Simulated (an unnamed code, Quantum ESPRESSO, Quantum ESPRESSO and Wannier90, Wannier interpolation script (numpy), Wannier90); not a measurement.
# ZrC: spin Hall conductivity from Wannier functions

Wanted: a Wannier model of ZrC with spin–orbit coupling and its spin Hall conductivity.

Calculated with Quantum ESPRESSO and Wannier90; PBE, plane waves, spinors with spin–orbit coupling; Wannier interpolation.

The database entry behind the starting cell differs from later determinations by our own check (an axis about 0.7 % long against later determinations), so it need not match the best structure at ambient conditions.

### Step 1. The starting structure

The structure is cubic, space group Fm-3m (No. 225). The conventional cell has a = 4.730 Å, b = 4.730 Å, c = 4.730 Å, α = 90.00°, β = 90.00°, γ = 90.00°. Nearest to Zr lie 6 C at 2.37 Å. Nearest to C lie 6 Zr at 2.37 Å. Farther neighbours are not listed.

The cell is taken from the Crystallography Open Database. 

### Step 2. Self-consistent run

A spin Hall current needs spin–orbit coupling here, so the states are spinors from the start. The run fixes the density and the energy scale for the windows of the Wannier step.

scf.in reads:

```
&control
  calculation = 'scf', prefix = 'w', outdir = './tmp', pseudo_dir = './pseudo'
/
&system
  ibrav = 0, nat = 2, ntyp = 2
  ecutwfc = 84
  occupations = 'smearing', smearing = 'fd', degauss = 0.003675
  nbnd = 37
  noncolin = .true., lspinorb = .true.
/
&electrons
  conv_thr = 1e-09, mixing_beta = 0.4, mixing_mode = 'local-TF', electron_maxstep = 100
/
CELL_PARAMETERS angstrom
 0.00000000 2.36500000 2.36500000
 2.36500000 0.00000000 2.36500000
 2.36500000 2.36500000 0.00000000
ATOMIC_SPECIES
 Zr 1.0 Zr.upf
 C 1.0 C.upf
ATOMIC_POSITIONS crystal
 Zr 0.50000000 0.50000000 0.50000000
 C 0.00000000 0.00000000 0.00000000
K_POINTS automatic
 8 8 8 0 0 0
```

On the command line:

```
OMP_NUM_THREADS=1 mpirun -n 2 pw.x -nk 2 -in scf.in > scf.out
```

Log:

```text
[excerpt: banner, timings and solver notes left out]
Program PWSCF v.7.5 starts
     bravais-lattice index     =            0
     lattice parameter (alat)  =       6.3204  a.u.
     unit-cell volume          =     178.5336 (a.u.)^3
     number of atoms/cell      =            2
     number of atomic types    =            2
     number of electrons       =        16.00
     number of Kohn-Sham states=           37
     kinetic-energy cutoff     =      84.0000  Ry
     charge density cutoff     =     336.0000  Ry
     scf convergence threshold =      1.0E-09
     mixing beta               =       0.4000
     number of iterations used =            8  local-TF  mixing
     Exchange-correlation= PBE
                           (   1   4   3   4   0   0   0)
     Non magnetic calculation with spin-orbit
     celldm(1)=   6.320406  celldm(2)=   0.000000  celldm(3)=   0.000000
     celldm(4)=   0.000000  celldm(5)=   0.000000  celldm(6)=   0.000000
     crystal axes: (cart. coord. in units of alat)
               a(1) = (   0.000000   0.707107   0.707107 )
               a(2) = (   0.707107   0.000000   0.707107 )
               a(3) = (   0.707107   0.707107   0.000000 )
     reciprocal axes: (cart. coord. in units 2 pi/alat)
               b(1) = ( -0.707107  0.707107  0.707107 )
               b(2) = (  0.707107 -0.707107  0.707107 )
               b(3) = (  0.707107  0.707107 -0.707107 )
     PseudoPot. # 1 for Zr read from file:
     ./pseudo/Zr.upf
     Pseudo is Norm-conserving + core correction, Zval = 12.0
     Generated using ONCVPSP code by D. R. Hamann
     PseudoPot. # 2 for C  read from file:
     ./pseudo/C.upf
     Pseudo is Norm-conserving + core correction, Zval =  4.0
     Generated using ONCVPSP code by D. R. Hamann
     atomic species   valence    mass     pseudopotential
     Zr               12.00     1.00000     Zr( 1.00)
     C                 4.00     1.00000     C ( 1.00)
     48 Sym. Ops., with inversion, found
   Cartesian axes
     site n.     atom                  positions (alat units)
         1        Zr     tau(   1) = (   0.7071068   0.7071068   0.7071068  )
         2        C      tau(   2) = (   0.0000000   0.0000000   0.0000000  )
     number of k points=    29  Fermi-Dirac smearing, width (Ry)=  0.0037
                       cart. coord. in units 2pi/alat
        k(    1) = (   0.0000000   0.0000000   0.0000000), wk =   0.0019531
        k(    2) = (   0.0883883   0.0883883  -0.0883883), wk =   0.0156250
[... cut ...]
     5.2901   5.2901  11.5631  11.5631  12.3305  12.3305  12.7482  12.7482
    16.8030  16.8030  18.9047  18.9047  20.0924  20.0924  21.4954  21.4954
    22.3221  22.3221  26.4315  26.4315  27.5376  27.5376  28.7081  28.7081
    31.0335  31.0335  34.3271  34.3271  34.4874
          k = 0.0000-0.3536 0.5303 (  2314 PWs)   bands (ev):
   -33.3808 -33.3808 -12.8033 -12.8033 -11.1881 -11.1881 -10.9471 -10.9471
     5.5069   5.5069  11.0611  11.0611  12.3161  12.3161  12.4709  12.4709
    17.9028  17.9028  18.1500  18.1500  19.9265  19.9265  21.2372  21.2372
    23.1517  23.1517  26.4266  26.4266  27.6143  27.6143  28.1900  28.1900
    31.3650  31.3650  33.4363  33.4363  35.2615
          k =-0.7071 0.1768-0.0000 (  2312 PWs)   bands (ev):
   -33.3718 -33.3718 -12.8254 -12.8254 -11.2005 -11.2005 -10.9818 -10.9818
     4.9020   4.9020  12.4225  12.4225  12.5844  12.5844  13.2160  13.2160
    15.8395  15.8395  19.6340  19.6340  20.1796  20.1796  20.3236  20.3236
    22.2707  22.2707  25.9723  25.9723  26.7575  26.7575  30.1369  30.1369
    32.0347  32.0347  33.9099  33.9101  34.0498
          k =-0.7071 0.3536 0.0000 (  2328 PWs)   bands (ev):
   -33.3718 -33.3718 -12.8198 -12.8198 -11.1708 -11.1708 -11.0311 -11.0311
     5.2589   5.2589  12.0708  12.0708  12.2584  12.2584  12.4010  12.4010
    17.8936  17.8936  17.9102  17.9102  20.1971  20.1971  21.5537  21.5537
    21.5553  21.5553  27.9347  27.9347  27.9870  27.9870  28.0549  28.0549
    30.9948  30.9948  33.9512  33.9572  33.9632
     the Fermi energy is    14.6246 ev
!    total energy              =    -113.41444328 Ry
     estimated scf accuracy    <          2.8E-10 Ry
     smearing contrib. (-TS)   =      -0.00021190 Ry
     internal energy E=F+TS    =    -113.41423138 Ry
     The total energy is F=E-TS. E is the sum of the following terms:
     one-electron contribution =      -8.06191245 Ry
     hartree contribution      =      12.74613767 Ry
     xc contribution           =     -24.32419495 Ry
     ewald contribution        =     -93.77426165 Ry
     convergence has been achieved in   9 iterations
     XML data file, charge density, pseudopotentials, collected wavefunctions
     Called by init_run:
     Called by electrons:
     Called by c_bands:
     Called by *egterg:
     Called by h_psi:
                                        0.00s GPU  (     569 calls)
     General routines
     Parallel routines
=------------------------------------------------------------------------------=
   JOB DONE.
=------------------------------------------------------------------------------=
=------------------------------------------------------------------------------=
   JOB DONE.
=------------------------------------------------------------------------------=
```

Run time: 33 s. Hardware: 2 MPI ranks of Arm Neoverse V2, shared host; 66 s of CPU time.

Read from the output:

```yaml
fermi_energy: 14.62 eV
```

The run, held to time reversal, converged; its Fermi energy lies at 14.62 eV on this program's zero.

### Step 3. Reference path

A path that lies mostly off the mesh serves as the test of the interpolation.

bands.in reads:

```
&control
  calculation = 'bands', prefix = 'w', outdir = './tmp', pseudo_dir = './pseudo', verbosity = 'low'
/
&system
  ibrav = 0, nat = 2, ntyp = 2
  ecutwfc = 84
  occupations = 'smearing', smearing = 'fd', degauss = 0.003675
  nbnd = 37
  noncolin = .true., lspinorb = .true.
/
&electrons
  conv_thr = 1e-09, mixing_beta = 0.4, mixing_mode = 'local-TF', electron_maxstep = 100, diago_full_acc = .true.
/
CELL_PARAMETERS angstrom
 0.00000000 2.36500000 2.36500000
 2.36500000 0.00000000 2.36500000
 2.36500000 2.36500000 0.00000000
ATOMIC_SPECIES
 Zr 1.0 Zr.upf
 C 1.0 C.upf
ATOMIC_POSITIONS crystal
 Zr 0.50000000 0.50000000 0.50000000
 C 0.00000000 0.00000000 0.00000000
K_POINTS crystal_b
6
 0.00000000 0.00000000 0.00000000 10
 0.50000000 0.00000000 0.50000000 10
 0.62500000 0.25000000 0.62500000 10
 0.37500000 0.37500000 0.75000000 10
 0.00000000 0.00000000 0.00000000 10
 0.50000000 0.50000000 0.50000000 10
```

On the command line:

```
OMP_NUM_THREADS=1 mpirun -n 2 pw.x -nk 2 -in bands.in > bands.out
```

Log:

```text
[excerpt: banner, timings and solver notes left out]
[banner, memory and clock lines left out]
     bravais-lattice index     =            0
     lattice parameter (alat)  =       6.3204  a.u.
     unit-cell volume          =     178.5336 (a.u.)^3
     number of atoms/cell      =            2
     number of atomic types    =            2
     number of electrons       =        16.00
     number of Kohn-Sham states=           37
     kinetic-energy cutoff     =      84.0000  Ry
     charge density cutoff     =     336.0000  Ry
     Exchange-correlation= PBE
[...]
29.3330  29.3330  36.1016  36.1016  36.9903
          k = 0.3536 0.3536 0.3536 (  2332 PWs)   bands (ev):
   -33.4027 -33.4027 -12.7970 -12.7970 -11.1879 -11.1879 -10.7402 -10.7402
     6.4080   6.4080   9.4406   9.4406  11.7814  11.7814  11.8018  11.8018
    19.0554  19.0554  19.0653  19.0653  19.8799  19.8799  21.1440  21.1440
    24.5701  24.5701  24.5799  24.5799  27.4701  27.4701  27.6448  27.6448
    29.4840  29.4840  36.7996  36.7996  37.0556
     XML data file, pseudopotentials, collected wavefunctions
                                        0.00s GPU  (     913 calls)
                                        0.00s GPU  (     913 calls)
```

Run time: 44 s. Hardware: 2 MPI ranks; 88 s of CPU time.

### Step 4. Non-self-consistent run

This interface needs every point of a uniform mesh, without symmetry, and many empty states for the outer window.

nscf.in reads:

```
&control
  calculation = 'nscf', prefix = 'w', outdir = './tmp', pseudo_dir = './pseudo', verbosity = 'low'
/
&system
  ibrav = 0, nat = 2, ntyp = 2
  ecutwfc = 84
  occupations = 'smearing', smearing = 'fd', degauss = 0.003675
  nbnd = 62
  noncolin = .true., lspinorb = .true.
  nosym = .true., noinv = .true.
/
&electrons
  conv_thr = 1e-09, mixing_beta = 0.4, mixing_mode = 'local-TF', electron_maxstep = 100, diago_full_acc = .true.
/
CELL_PARAMETERS angstrom
 0.00000000 2.36500000 2.36500000
 2.36500000 0.00000000 2.36500000
 2.36500000 2.36500000 0.00000000
ATOMIC_SPECIES
 Zr 1.0 Zr.upf
 C 1.0 C.upf
ATOMIC_POSITIONS crystal
 Zr 0.50000000 0.50000000 0.50000000
 C 0.00000000 0.00000000 0.00000000
K_POINTS crystal
125
 0.0000000000 0.0000000000 0.0000000000 0.00800000
 0.0000000000 0.0000000000 0.2000000000 0.00800000
 0.0000000000 0.0000000000 0.4000000000 0.00800000
 ... (the rest of the uniform mesh)
```

On the command line:

```
OMP_NUM_THREADS=1 mpirun -n 2 pw.x -nk 2 -in nscf.in > nscf.out
```

Log:

```text
[excerpt: banner, timings and solver notes left out]
[banner, memory and clock lines left out]
     bravais-lattice index     =            0
     lattice parameter (alat)  =       6.3204  a.u.
     unit-cell volume          =     178.5336 (a.u.)^3
     number of atoms/cell      =            2
     number of atomic types    =            2
     number of electrons       =        16.00
     number of Kohn-Sham states=           62
     kinetic-energy cutoff     =      84.0000  Ry
     charge density cutoff     =     336.0000  Ry
[...]
Dense  grid:    18499 G-vectors     FFT dimensions: (  40,  40,  40)
     The potential is recalculated from file :
     ./tmp/w.save/charge-density
     Starting wfcs are   28 randomized atomic wfcs +   34 random wfcs
     Band Structure Calculation
     End of band structure calculation
     Number of k-points >= 100: set verbosity='high' to print the bands.
     the Fermi energy is    14.5563 ev
     (compare with:    14.6246 eV, computed in scf)
     XML data file, pseudopotentials, collected wavefunctions
                                        0.00s GPU  (    2265 calls)
                                        0.00s GPU  (    2265 calls)
```

Elapsed: 3.5 min, on 2 MPI ranks.

### Step 5. Overlaps, projections and spin matrices

Overlaps between neighbouring points give spreads and the position operator; the spin matrices serve the spin current.

pw2wan.in reads:

```
&inputpp
  outdir = './tmp', prefix = 'w', seedname = 'w'
  write_mmn = .true., write_amn = .true., write_spn = .true., spn_formatted = .true.
/
```

On the command line:

```
OMP_NUM_THREADS=1 mpirun -n 2 pw2wannier90.x -in pw2wan.in > pw2wannier90.out
```

Log:

```text
[excerpt: banner, timings and solver notes left out]
[banner, memory and clock lines left out]
     Reading nscf_save data
     ./tmp/w.save/
     IMPORTANT: XC functional enforced from input :
     Exchange-correlation= PBE
                           (   1   4   3   4   0   0   0)
     Any further DFT definition will be discarded
     Please, verify this is what you really want
     Reading collected, re-writing distributed wavefunctions
      Spin CASE ( non-collinear )
  Wannier mode is: standalone
  -----------------
  *** Reading nnkp
  -----------------
[...]
0.707107    0.707107    0.707107  1  1  1    1.000000
[... cut ...]
  *** Compute  A projections
  Number of local k points =      125
  AMN calculated
  ---------------
  *** Compute  M
  ---------------
  Number of local k points =      125
  MMN calculated
  ------------------
  *** Compute  Spin
  ------------------
  Number of local k points =      125
  SPIN calculated
  *** Orbital terms are not computed
  *** SHC terms are not computed
  ----------------
  *** Write bands
  ----------------
  *** Plot info is not printed
  *** Parity info is not printed
  ------------
  *** Stop pp
  ------------
     Internal routines:
     Internal routines:
```

Run time: 54 s. Hardware: 2 MPI ranks.

### Step 6. Wannier90

The subspace is chosen for smoothness across the zone with the frozen states kept; with no localisation steps the functions are the projections of the trial orbitals on that subspace.

w.win reads:

```
num_wann = 26
num_bands = 54
exclude_bands = 1-8
dis_win_max = 52.64
dis_froz_max = 17.62
dis_num_iter = 40
dis_conv_tol = 1e-7
dis_mix_ratio = 0.8
num_iter = 0
conv_tol = 1e-6
conv_window = 4
num_print_cycles = 50
guiding_centres = true
spinors = true
spn_formatted = true
write_u_matrices = true
begin projections
f=0.500000,0.500000,0.500000:s;p;d
f=0.000000,0.000000,0.000000:s;p
end projections
begin unit_cell_cart
ang
 0.00000000 2.36500000 2.36500000
 2.36500000 0.00000000 2.36500000
 2.36500000 2.36500000 0.00000000
end unit_cell_cart
begin atoms_frac
Zr 0.50000000 0.50000000 0.50000000
C 0.00000000 0.00000000 0.00000000
end atoms_frac
mp_grid = 5 5 5
begin kpoints
 0.0000000000 0.0000000000 0.0000000000
 0.0000000000 0.0000000000 0.2000000000
 0.0000000000 0.0000000000 0.4000000000
 ... (the rest of the uniform mesh)
end kpoints
```

On the command line:

```
OMP_NUM_THREADS=1 mpirun -n 2 wannier90.x w > wannier90.out
```

Log:

```text
[excerpt: banners, tables of k-points and intermediate centres left out]
                                    SYSTEM
                                    ------
                              Lattice Vectors (Ang)
                    a_1     0.000000   2.365000   2.365000
                    a_2     2.365000   0.000000   2.365000
                    a_3     2.365000   2.365000   0.000000
                   Unit Cell Volume:      26.45595  (Ang^3)
                        Reciprocal-Space Vectors (Ang^-1)
                    b_1    -1.328369   1.328369   1.328369
                    b_2     1.328369  -1.328369   1.328369
                    b_3     1.328369   1.328369  -1.328369
 *----------------------------------------------------------------------------*
 |   Site       Fractional Coordinate          Cartesian Coordinate (Ang)     |
 +----------------------------------------------------------------------------+
 | zr   1   0.50000   0.50000   0.50000   |    2.36500   2.36500   2.36500    |
 | c    1   0.00000   0.00000   0.00000   |    0.00000   0.00000   0.00000    |
 *----------------------------------------------------------------------------*
                                ------------
                                K-POINT GRID
[... cut ...]
  WF centre and spread    8  (  2.365000,  2.365000,  2.365000 )     2.56835057
  WF centre and spread    9  (  2.365000,  2.365000,  2.365000 )     1.01568605
  WF centre and spread   10  (  2.365000,  2.365000,  2.365000 )     1.01568605
  WF centre and spread   11  (  2.365000,  2.365000,  2.365000 )     1.39678405
  WF centre and spread   12  (  2.365000,  2.365000,  2.365000 )     1.39678405
  WF centre and spread   13  (  2.365000,  2.365000,  2.365000 )     1.39678405
  WF centre and spread   14  (  2.365000,  2.365000,  2.365000 )     1.39678405
  WF centre and spread   15  (  2.365000,  2.365000,  2.365000 )     1.01568606
  WF centre and spread   16  (  2.365000,  2.365000,  2.365000 )     1.01568606
  WF centre and spread   17  (  2.365000,  2.365000,  2.365000 )     1.39678419
  WF centre and spread   18  (  2.365000,  2.365000,  2.365000 )     1.39678419
  WF centre and spread   19  ( -0.000000, -0.000000, -0.000000 )     0.76958446
  WF centre and spread   20  (  0.000000,  0.000000, -0.000000 )     0.76958446
  WF centre and spread   21  ( -0.000000, -0.000000, -0.000000 )     0.73932804
  WF centre and spread   22  ( -0.000000,  0.000000, -0.000000 )     0.73932804
  WF centre and spread   23  ( -0.000000,  0.000000, -0.000000 )     0.73932805
  WF centre and spread   24  (  0.000000, -0.000000,  0.000000 )     0.73932805
  WF centre and spread   25  ( -0.000000,  0.000000,  0.000000 )     0.73932805
  WF centre and spread   26  (  0.000000, -0.000000, -0.000000 )     0.73932805
  Sum of centres and spreads ( 42.570000, 42.570000, 42.570000 )    38.64573011
         Spreads (Ang^2)       Omega I      =    22.079165322
        ================       Omega D      =     0.000123409
                               Omega OD     =    16.566441375
    Final Spread (Ang^2)       Omega Total  =    38.645730106
 Writing checkpoint file w.chk... done
 *---------------------------------------------------------------------------*
 |                               PLOTTING                                    |
 *---------------------------------------------------------------------------*
 *===========================================================================*
 *===========================================================================*
 All done: wannier90 exiting
```

Wannier90's subspace iteration was stopped at its cap, which is common practice; the check of the interpolation is the first test of the model.

Numbers from this step:

* gauge-invariant spread: 22.08 Å²
* diagonal spread: 1.23e-4 Å²
* off-diagonal spread: 16.57 Å²
* total spread: 38.65 Å²

[end of part 1 of 3]

[Logs and program files are shortened in this print: banners, set-up blocks, solver, clock and traceback lines can be left out without a mark of their own.]

[Logs are printed without paths, hosts, clocks, repeated set-up lines and the standing remarks that a program may print on its own settings, such as how far it seeks lower states.]

[Hosts, paths, dates, database ids (printed as entryN), source tags and the programs' standing remarks are cut or masked in the printed files.]

[Where a cell is said to come from a database of computed structures, the database is the Materials Project.]

[Lattice constants of own cells that a recipe calls measured were typed without a cited source.]
